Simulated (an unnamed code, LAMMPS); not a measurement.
# Settings and their price: liquid mixture of diglyme and H2O at 300 K (72 atoms)

Density of this cell: 0.942 g/cm³. The cell holds 72 atoms: 18 C, 10 O and 44 H. Cell: a = 9.050 Å, b = 9.050 Å, c = 9.050 Å, α = 90.0°, β = 90.0°, γ = 90.0°. 3 diglyme, 1 H2O placed at random, at 0.942 g/cm³; overlaps pushed apart, then 10 ps at 450 K with MMFF94 bonds, angles, torsions, charges and radii (Halgren, J. Comput. Chem. 17, 490 (1996)) in harmonic and 12-6 forms; SPC/E water (Berendsen, Grigera and Straatsma, J. Phys. Chem. 91, 6269 (1987)). Snapshot after 20 ps at 300 K and fixed volume.

Geometry: as in the input.

Reference run: Kohn-Sham DFT, PBE+D3(BJ), PAW (set soft_2), plane waves (unnamed code), cutoff 420 eV, Γ point, fermi-dirac smearing of 0.05 eV.

```
r.m.s. force component                           : 0.8546 eV/Å
pressure                                         : 0.8459 GPa
gap (highest filled to lowest empty level) : 4.588 eV
SCF cycles                                       : 9
time                                             : 4.1 s on 4 threads of Arm Neoverse V2, shared host
```

Variants, in no order:
A. dispersion off
B. functional LDA (no dispersion)
C. charge -1 (smearing 0.025 eV, spin polarised)
D. cutoff 350 eV

Q: Order the variants from the smallest to the largest r.m.s. change of the forces.

A, D, C, B.

```tsv
variant	Δ force, r.m.s. (meV/Å)	share of r.m.s. force (%)
A. dispersion off	4.49	0.526
D. cutoff 350 eV	24.1	2.82
C. charge -1 (smearing 0.025 eV, spin polarised)	50.1	5.86
B. functional LDA (no dispersion)	288	33.7
```

[Logs are printed without paths, hosts, clocks, repeated set-up lines and the standing remarks that a program may print on its own settings, such as how far it seeks lower states.]

[Hosts, paths, dates, database ids (printed as entryN), source tags and the programs' standing remarks are cut or masked in the printed files.]

[The MMFF94 radii named for the starting cell were scaled by 0.96; in molecules described by MMFF94, hydrogen bound to N, O or S took a small fixed 12-6 site in their place.]
